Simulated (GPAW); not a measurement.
**Does Li2MnO2 carry moments in GPAW?**

Wanted: the moments of Li2MnO2 and the energy gained by spin polarisation.

Main program and level: GPAW 26.7.0; PBE with U = 2.4 eV on Mn d; plane waves with GPAW's PAW setups, scalar-relativistic.

### Step 1. Set-up

The structure is trigonal, space group P-3m1 (No. 164). The conventional cell has a = 3.195 Å, b = 3.195 Å, c = 5.303 Å, α = 90.00°, β = 90.00°, γ = 120.00°. Nearest to Li lie 4 O at 1.91 to 1.99 Å. Nearest to Mn lie 6 O at 2.27 Å. Nearest to O lie 4 Li at 1.91 to 1.99 Å and 3 Mn at 2.27 Å. Farther neighbours and most contacts between anions are not listed.

Structure file:

```
Li Mn O
1.0
     3.19500    0.00000    0.00000
    -1.59750    2.76695    0.00000
     0.00000    0.00000    5.30300
Li Mn O
2 1 2
Cartesian
  1.5975 0.9223 2.0735
  0.0000 1.8446 3.2295
  0.0000 0.0000 0.0000
  0.0000 1.8446 1.3204
  1.5975 0.9223 3.9826
```

### Step 2. Order 1, typed as ferro +

The parallel start comes first: it fits the smallest cell, keeps the most symmetry and shows whether parallel moments form. A Hubbard U of customary size acts on the open shell; it was not fitted to this crystal.

order1.py reads:

```python
import json
import numpy as np
from ase import Atoms
from ase.parallel import paropen, parprint
from gpaw import GPAW

atoms = Atoms(['Li', 'Li', 'Mn', 'O', 'O'],
    cell=[[3.195, 0.0, 0.0],
         [-1.5975, 2.76695117, 0.0],
         [0.0, 0.0, 5.303]],
    scaled_positions=[[0.66666667, 0.33333333, 0.391],
         [0.33333333, 0.66666667, 0.609],
         [0.0, 0.0, 0.0],
         [0.33333333, 0.66666667, 0.249],
         [0.66666667, 0.33333333, 0.751]],
    pbc=True,
    magmoms=[0.0, 0.0, 4.5, 0.0, 0.0])
atoms.calc = GPAW(mode={'name': 'pw', 'ecut': 700},
    xc='PBE',
    kpts={'size': (8, 8, 4), 'gamma': True},
    occupations={'name': 'fermi-dirac', 'width': 0.05},
    convergence={'density': 1e-05, 'energy': 1e-05},
    maxiter=200,
    setups={'Mn': ':d,2.4'},
    symmetry={'tolerance': 1e-4},
    txt='order1.txt')
e = atoms.get_potential_energy(force_consistent=True)
res = {'free_energy': e, 'energy_sigma0': atoms.get_potential_energy(), 'fermi_energy': atoms.calc.get_fermi_level()}
res['moments'] = atoms.get_magnetic_moments().tolist()
res['total'] = atoms.get_magnetic_moment()
parprint('site moments (muB):', np.round(res['moments'], 3))
parprint(f"total moment: {res['total']:.3f} muB")
parprint(f'free energy: {e:.6f} eV')
atoms.calc.write('order1.gpw')
with paropen('results.json', 'w') as f:
    json.dump(res, f)
```

The run is started by

```bash
OMP_NUM_THREADS=1 mpirun -n 2 gpaw python order1.py > order1.log
```

What it wrote:

```text
site moments (muB): [0.006 0.006 4.457 0.079 0.079]
total moment: 5.000 muB
free energy: -31.359952 eV

--- order1.txt ---
Input parameters:
  mode=PW(ecut=700),
  convergence={'density': 1e-05, 'energy': 1e-05},
  kpts=MonkhorstPack(size=(8, 8, 4), gamma=True),
  maxiter=200,
  occupations=Occupations(name='fermi-dirac', width=0.05),
  setups={'Mn': ':d,2.4'},
  symmetry=Symmetry(tolerance=0.0001),
  xc=XC(name='PBE')

Diagonalizing LCAO Hamiltonian
Converting LCAO to pw mode

         Li O

         O  Li

       Mn

Atoms  # Å, Bohr magnetons
|   | symbol |         x |        y |        z |    initial magnetic moments |
|---|--------|-----------|----------|----------|-----------------------------|
| 0 |     Li |  1.597500 | 0.922317 | 2.073473 | ( 0.0000,  0.0000,  0.0000) |
| 1 |     Li | -0.000000 | 1.844634 | 3.229527 | ( 0.0000,  0.0000,  0.0000) |
| 2 |     Mn |  0.000000 | 0.000000 | 0.000000 | ( 0.0000,  0.0000,  4.5000) |
| 3 |      O | -0.000000 | 1.844634 | 1.320447 | ( 0.0000,  0.0000,  0.0000) |
| 4 |      O |  1.597500 | 0.922317 | 3.982553 | ( 0.0000,  0.0000,  0.0000) |

Unit cell  # Å
| periodic |         x |        y |        z |  lengths |     angles |
|----------|-----------|----------|----------|----------|------------|
|      yes |  3.195000 | 0.000000 | 0.000000 | 3.195000 |  90.000000 |
|      yes | -1.597500 | 2.766951 | 0.000000 | 3.195000 |  90.000000 |
|      yes |  0.000000 | 0.000000 | 5.303000 | 5.303000 | 120.000000 |

Number of symmetries: 12

BZ-sampling:
  Number of BZ points: 256
  Number of IBZ points: 35

  Monkhorst-Pack size: [8, 8, 4]
  Monkhorst-Pack shift: [0.0625, 0.0625, 0.125]

K-points  # in reciprocal-cell coordinates
|     |                                coordinates |     weight |
|-----|--------------------------------------------|------------|
|   0 | (  0.00000000,   0.00000000,   0.00000000) | 0.00390625 |
|   1 | (  0.00000000,   0.00000000,   0.25000000) | 0.00781250 |
|   2 | (  0.00000000,   0.00000000,   0.50000000) | 0.00390625 |
|   3 | (  0.12500000,   0.00000000,  -0.25000000) | 0.02343750 |
|   4 | (  0.12500000,   0.00000000,   0.00000000) | 0.02343750 |
|   5 | (  0.12500000,   0.00000000,   0.25000000) | 0.02343750 |
|   6 | (  0.12500000,   0.00000000,   0.50000000) | 0.02343750 |
|   7 | (  0.25000000,  -0.12500000,   0.00000000) | 0.02343750 |
|   8 | (  0.25000000,  -0.12500000,   0.25000000) | 0.04687500 |
|   9 | (  0.25000000,  -0.12500000,   0.50000000) | 0.02343750 |
| ... |                                            |            |
|  34 | (  0.50000000,   0.50000000,   0.50000000) | 0.01171875 |

Plane wave coefficients: 2000
Cutoff: 700.0 eV

Spin-components: 2 (collinear spins)
Bands:           25
Projectors:      22
Spin-degeneracy: 1
Datatype:        complex128

Parallelization:
  kpt:    2
  domain: 1
  band:   1

Density:
  Valence electrons: 29.0
  Components: 2
  Grid points: [20 20 35]
  Charge: 0.0  # |e|

Potential:
  Grid points: [20 20 35]

species:
  Li:
    name:    Lithium
    Z:       3.0
    valence: 1
    core:    2
    charge:  0.0  # [|e|]
    compensation charges:
      type: gauss
      rc: 0.33  # [Å]
      lmax: 2
    cutoffs:
      filter: 1.91  # [Å]
      core: 2.55  # [Å]
    projectors
    | kind |    occ | energy [eV] | rcut [Å] |
    |------|--------|-------------|----------|
    |   2s |  1.000 |      -2.874 |    1.058 |
    |   2p |  0.000 |      -1.090 |    1.058 |
    |    s |        |      24.337 |    1.058 |

    Using partial waves for Li as LCAO basis

  Mn:
    name:    Manganese
    Z:       25.0
    valence: 15
    core:    10
    charge:  0.0  # [|e|]
    Hubbard: {U: 2.4,  # eV
              l: 2,
              scale: True}
    compensation charges:
      type: gauss
      rc: 0.38  # [Å]
      lmax: 2
    cutoffs:
      filter: 2.14  # [Å]
      core: 0.86  # [Å]
    projectors
    | kind |    occ | energy [eV] | rcut [Å] |
    |------|--------|-------------|----------|
    |   3s |  2.000 |     -85.859 |    1.275 |
    |   4s |  2.000 |      -5.106 |    1.275 |
    |   3p |  6.000 |     -54.597 |    1.281 |
    |   4p |  0.000 |      -1.371 |    1.281 |
    |   3d |  5.000 |      -6.771 |    1.138 |
    |    d |        |      20.441 |    1.138 |

    Using partial waves for Mn as LCAO basis

  O:
    name:    Oxygen
    Z:       8.0
    valence: 6
    core:    2
    charge:  0.0  # [|e|]
    compensation charges:
      type: gauss
      rc: 0.21  # [Å]
      lmax: 2
    cutoffs:
      filter: 1.17  # [Å]
      core: 0.83  # [Å]
    projectors
    | kind |    occ | energy [eV] | rcut [Å] |
    |------|--------|-------------|----------|
    |   2s |  2.000 |     -23.961 |    0.688 |
    |   2p |  4.000 |      -9.029 |    0.598 |
    |    s |        |       3.251 |    0.688 |
    |    p |        |      18.182 |    0.598 |
    |    d |        |       0.000 |    0.619 |

    Using partial waves for O as LCAO basis

Reference energy: -36001.368316  # eV

eigensolver:
  PPCG
  Converge bands: occupied
  niter=2

density mixing:
  MSR1-Mixer
  Pratt-step length: 0.05
  Maximum mixing coefficient: 0.75
  Old densities: 10
  SVD Regularization: 0.005
  Good broyden scale: 1.0
  Trust region scale: 1.0
  Backstep threshold: 4.0
  History deletion threshold: 6.0
  Fourier metric: weight=20.0, sigma=0.015

occupation numbers:
  Fermi-Dirac:
    width: 0.0500  # eV

poisson solver:
  ecut: 5600.0  # eV

xc functional:
  name: PBE with 2 nearest neighbor stencil

convergence criteria:
- Maximum integral of absolute [dens]ity change: 1e-05 electrons / valence electron
- Maximum [total energy] change in last 3 cyles: 1e-05 eV / valence electron
- Maximum integral of absolute [eigenst]ate change: 4e-08 eV^2 / valence electron
maximum number of iterations: 200

SCF iterations
|iter     |      energy | eigst |  dens |  magmom |
|---------|-------------|-------|-------|---------|
|iter:   1|       0s |  -33.711254 | +0.19 |       |  +4.5184|
|iter:   2|       2s |  -33.020849 | -1.61 | -0.86 |  +4.5425|
|iter:   3|       4s |  -31.309785 | -1.23 | -0.90 |  +4.7777|
|iter:   4|       7s |  -31.344059 | -2.80 | -1.37 |  +4.8885|
|iter:   5|       9s |  -31.357956 | -2.63 | -1.71 |  +4.9725|
|iter:   6|      11s |  -31.359718 | -4.08 | -2.19 |  +4.9976|
|iter:   7|      13s |  -31.359899 | -5.12 | -2.83 |  +4.9999|
|iter:   8|      16s |  -31.359950c| -5.20 | -3.14 |  +5.0005|
|iter:   9|      18s |  -31.359952c| -6.91 | -3.84 |  +5.0001|
|iter:  10|      20s |  -31.359952c| -7.24 | -4.18 |  +4.9999|
|iter:  11|      21s |  -31.359952c| -8.46c| -5.08c|  +5.0000|

Converged in 11 steps
Energy contributions relative to reference atoms: (reference = -36001.368316)

Energy contributions:
  Kinetic:          45.122273
  Coulomb:         -39.077731
  Zero:              0.493441
  External:          0.000000
  Xc:              -37.897936
  Entropy:          -0.000000
  Spinorbit:         0.000000
  ----------------------------
  Free energy:     -31.359952
  Extrapolated:    -31.359952

dipole moment: (-3.477639, -6.023447, -11.544237)  # |e|*Ang

Total magnetic moment: (0.000000, 0.000000, 4.999982)

Local magnetic moments
|        x |        y |        z |
|----------|----------|----------|
| 0.000000 | 0.000000 | 0.006302 |  # Li   0
| 0.000000 | 0.000000 | 0.006302 |  # Li   1
| 0.000000 | 0.000000 | 4.456718 |  # Mn   2
| 0.000000 | 0.000000 | 0.079062 |  # O    3
| 0.000000 | 0.000000 | 0.079062 |  # O    4

Fermi level: 5.734
Eigenvalues  # (at kpt = [0.000, 0.000, 0.000])
| band index |      eig [eV] | occ [0-1] |      eig [eV] | occ [0-1] |
|------------|---------------|-----------|---------------|-----------|
|          0 |       -75.324 |     1.000 |       -70.274 |     1.000 |
|        ... |               |           |               |           |
|          7 |         0.536 |     1.000 |         2.219 |     1.000 |
|          8 |         0.536 |     1.000 |         2.219 |     1.000 |
|          9 |         2.205 |     1.000 |         2.852 |     1.000 |
|         10 |         2.205 |     1.000 |         3.079 |     1.000 |
|         11 |         2.545 |     1.000 |         3.079 |     1.000 |
|         12 |         2.680 |     1.000 |         7.666 |     0.000 |
|         13 |         2.906 |     1.000 |         8.566 |     0.000 |
|         14 |         2.906 |     1.000 |         8.794 |     0.000 |
|         15 |         4.454 |     1.000 |         8.795 |     0.000 |
|         16 |         4.454 |     1.000 |         9.653 |     0.000 |
|         17 |         6.889 |     0.000 |         9.653 |     0.000 |
|         18 |        10.766 |     0.000 |        11.463 |     0.000 |
|         19 |        13.030 |     0.000 |        13.509 |     0.000 |
|         20 |        16.771 |     0.000 |        17.199 |     0.000 |
|         21 |        16.771 |     0.000 |        17.199 |     0.000 |
|        ... |               |           |               |           |
|         24 |        18.195 |     0.000 |        19.468 |     0.000 |

Gap: 2.212 eV
Transition (v -> c):
  (s=0, k=2, n=16, [0.00, 0.00, 0.50]) -> (s=0, k=0, n=17, [0.00, 0.00, 0.00])
Direct/indirect transitions are different
Direct gap: 2.435 eV
Transition at: (s=0, k=0, n=16, [0.00, 0.00, 0.00])
```

Wall time 28 s (2 MPI ranks of Arm Neoverse V2, shared host); peak memory 0.46 GiB.

Spin moment in the augmentation sphere by atom:

| atom | spin moment in the augmentation sphere (μB) |
| --- | --- |
| Li1 | 0.01 |
| Li2 | 0.01 |
| Mn3 | 4.46 |
| O4 | 0.08 |
| O5 | 0.08 |

Read from the output:

| Item | Value |
| --- | --- |
| magnetization | 5.000 μB |
| final state | ferromagnetic |

After 11 cycles the largest moment stands at 4.46 μB.

### Step 3. Order 2, typed as no spin polarisation

A run without seeds gives the energy of the state without moments.

nospin.py is the script of step 2 with these lines changed:

```diff
@@ -15,4 +15,3 @@
          [0.66666667, 0.33333333, 0.751]],
-    pbc=True,
-    magmoms=[0.0, 0.0, 4.5, 0.0, 0.0])
+    pbc=True)
 atoms.calc = GPAW(mode={'name': 'pw', 'ecut': 700},
@@ -25,11 +24,7 @@
     symmetry={'tolerance': 1e-4},
-    txt='order1.txt')
+    txt='nospin.txt')
 e = atoms.get_potential_energy(force_consistent=True)
 res = {'free_energy': e, 'energy_sigma0': atoms.get_potential_energy(), 'fermi_energy': atoms.calc.get_fermi_level()}
-res['moments'] = atoms.get_magnetic_moments().tolist()
-res['total'] = atoms.get_magnetic_moment()
-parprint('site moments (muB):', np.round(res['moments'], 3))
-parprint(f"total moment: {res['total']:.3f} muB")
 parprint(f'free energy: {e:.6f} eV')
-atoms.calc.write('order1.gpw')
+atoms.calc.write('nospin.gpw')
 with paropen('results.json', 'w') as f:
```

The run is started by

```bash
OMP_NUM_THREADS=1 mpirun -n 2 gpaw python nospin.py > nospin.log
```

What it wrote:

```text
free energy: -27.718906 eV

--- nospin.txt ---
Input parameters:
  mode=PW(ecut=700),
  convergence={'density': 1e-05, 'energy': 1e-05},
  kpts=MonkhorstPack(size=(8, 8, 4), gamma=True),
  maxiter=200,
  occupations=Occupations(name='fermi-dirac', width=0.05),
  setups={'Mn': ':d,2.4'},
  symmetry=Symmetry(tolerance=0.0001),
  xc=XC(name='PBE')

Diagonalizing LCAO Hamiltonian
Converting LCAO to pw mode

         Li O

         O  Li

       Mn

Atoms  # Å, Bohr magnetons
|   | symbol |         x |        y |        z |    initial magnetic moments |
|---|--------|-----------|----------|----------|-----------------------------|
| 0 |     Li |  1.597500 | 0.922317 | 2.073473 | ( 0.0000,  0.0000,  0.0000) |
| 1 |     Li | -0.000000 | 1.844634 | 3.229527 | ( 0.0000,  0.0000,  0.0000) |
| 2 |     Mn |  0.000000 | 0.000000 | 0.000000 | ( 0.0000,  0.0000,  0.0000) |
| 3 |      O | -0.000000 | 1.844634 | 1.320447 | ( 0.0000,  0.0000,  0.0000) |
| 4 |      O |  1.597500 | 0.922317 | 3.982553 | ( 0.0000,  0.0000,  0.0000) |

Unit cell  # Å
| periodic |         x |        y |        z |  lengths |     angles |
|----------|-----------|----------|----------|----------|------------|
|      yes |  3.195000 | 0.000000 | 0.000000 | 3.195000 |  90.000000 |
|      yes | -1.597500 | 2.766951 | 0.000000 | 3.195000 |  90.000000 |
|      yes |  0.000000 | 0.000000 | 5.303000 | 5.303000 | 120.000000 |

Number of symmetries: 12

BZ-sampling:
  Number of BZ points: 256
  Number of IBZ points: 35

  Monkhorst-Pack size: [8, 8, 4]
  Monkhorst-Pack shift: [0.0625, 0.0625, 0.125]

Plane wave coefficients: 2000
Cutoff: 700.0 eV

Spin-components: 1 (collinear spins)
Bands:           22
Projectors:      22
Spin-degeneracy: 2
Datatype:        complex128

Parallelization:
  kpt:    2
  domain: 1
  band:   1

Density:
  Valence electrons: 29.0
  Components: 1
  Grid points: [20 20 35]
  Charge: 0.0  # |e|

Potential:
  Grid points: [20 20 35]

[... setups left out ...]
Reference energy: -36001.368316  # eV

eigensolver:
  PPCG
  Converge bands: occupied
  niter=2

density mixing:
  MSR1-Mixer
  Pratt-step length: 0.05
  Maximum mixing coefficient: 0.75
  Old densities: 10
  SVD Regularization: 0.005
  Good broyden scale: 1.0
  Trust region scale: 1.0
  Backstep threshold: 4.0
  History deletion threshold: 6.0
  Fourier metric: weight=20.0, sigma=0.015

occupation numbers:
  Fermi-Dirac:
    width: 0.0500  # eV

poisson solver:
  ecut: 5600.0  # eV

xc functional:
  name: PBE with 2 nearest neighbor stencil

convergence criteria:
- Maximum integral of absolute [dens]ity change: 1e-05 electrons / valence electron
- Maximum [total energy] change in last 3 cyles: 1e-05 eV / valence electron
- Maximum integral of absolute [eigenst]ate change: 4e-08 eV^2 / valence electron
maximum number of iterations: 200

SCF iterations
|iter     |      energy | eigst |  dens |
|---------|-------------|-------|-------|
|iter:   1|       0s |  -28.082265 | +0.33 |       |
|iter:   2|       1s |  -27.527616 | -1.56 | -0.99 |
|iter:   3|       2s |  -27.101946 | -0.55 | -1.06 |
|iter:   4|       3s |  -27.408136 | -2.45 | -1.41 |
|iter:   5|       4s |  -27.590522 | -2.04 | -1.66 |
|iter:   6|       5s |  -27.645123 | -3.13 | -1.98 |
|iter:   7|       6s |  -27.658462 | -3.64 | -2.55 |
|iter:   8|       7s |  -27.685208 | -3.60 | -2.77 |
|iter:   9|       8s |  -27.694520 | -4.03 | -2.88 |
|iter:  10|       9s |  -27.695873 | -4.62 | -3.11 |
|iter:  11|      10s |  -27.696070 | -4.19 | -3.24 |
|iter:  12|      11s |  -27.696749 | -5.01 | -3.13 |
|iter:  13|      12s |  -27.696741 | -6.68 | -4.03 |
|iter:  14|      13s |  -27.696754c| -7.15 | -4.28 |
|iter:  15|      13s |  -27.696753c| -8.14c| -5.45c|

Converged in 15 steps
Energy contributions relative to reference atoms: (reference = -36001.368316)

Energy contributions:
  Kinetic:          18.491291
  Coulomb:         -17.073887
  Zero:              0.562472
  External:          0.000000
  Xc:              -29.654475
  Entropy:          -0.044306
  Spinorbit:         0.000000
  ----------------------------
  Free energy:     -27.718906
  Extrapolated:    -27.696753

dipole moment: (-3.525662, -6.106626, -11.703654)  # |e|*Ang

Fermi level: 5.387
Eigenvalues  # (at kpt = [0.000, 0.000, 0.000])
| band index |      eig [eV] | occ [0-2] |
|------------|---------------|-----------|
|          0 |       -73.294 |     2.000 |
|        ... |               |           |
|          7 |         1.624 |     2.000 |
|          8 |         1.624 |     2.000 |
|          9 |         2.410 |     2.000 |
|         10 |         2.651 |     2.000 |
|         11 |         2.651 |     2.000 |
|         12 |         4.307 |     2.000 |
|         13 |         4.310 |     2.000 |
|         14 |         4.954 |     2.000 |
|         15 |         7.134 |     0.000 |
|         16 |         7.326 |     0.000 |
|         17 |         7.328 |     0.000 |
|         18 |        11.066 |     0.000 |
|         19 |        12.971 |     0.000 |
|         20 |        17.550 |     0.000 |
|         21 |        17.550 |     0.000 |

No gap
No difference between direct/indirect transitions
```

The job ended after 18 s (2 MPI ranks; peak memory 0.4 GiB; 36 s of CPU time).

Numbers from this step:

```yaml
final_state: non-magnetic (no spin polarisation)
```

It lies 3641 meV a seeded atom over the first start.

### Step 4. The states side by side

These are free energies at a smearing of 0.05 eV, so its entropy term is in the differences. They are divided by the number of seeded atoms, so that cells of unlike size compare.

Orders:

| start | final state | typed order kept | energy over the lowest (meV a seeded atom) | largest site moment (μB) | net moment (μB a primitive cell) | mesh matched | CPU time (s) |
| --- | --- | --- | --- | --- | --- | --- | --- |
| ferro + | ferromagnetic | yes | 0 | 4.457 | 5 | yes | 56 |
| no spin polarisation | non-magnetic | - | 3641 | 0 | 0 | yes | 35.81 |

### Step 5. Results

| Item | Value |
| --- | --- |
| lower run | with moments |
| largest site moment | 4.46 μB |
| run without spin seeds, over the lowest | 3641 meV a seeded atom |

In words: The crystal holds moments, up to 4.46 μB, and gains 3641 meV a seeded atom by them. Under a U a spinless open shell is left with part-filled orbitals, which the U penalises, so its energy is no clean measure of what the moments gain. No antiferromagnetic order was tried, so the session says nothing on how the moments order.

[Logs and program files are shortened in this print: banners, set-up blocks, solver, clock and traceback lines can be left out without a mark of their own.]

[Logs are printed without paths, hosts, clocks, repeated set-up lines and the standing remarks that a program may print on its own settings, such as how far it seeks lower states.]

[Hosts, paths, dates, database ids (printed as entryN), source tags and the programs' standing remarks are cut or masked in the printed files.]

[Where a cell is said to come from a database of computed structures, the database is the Materials Project.]
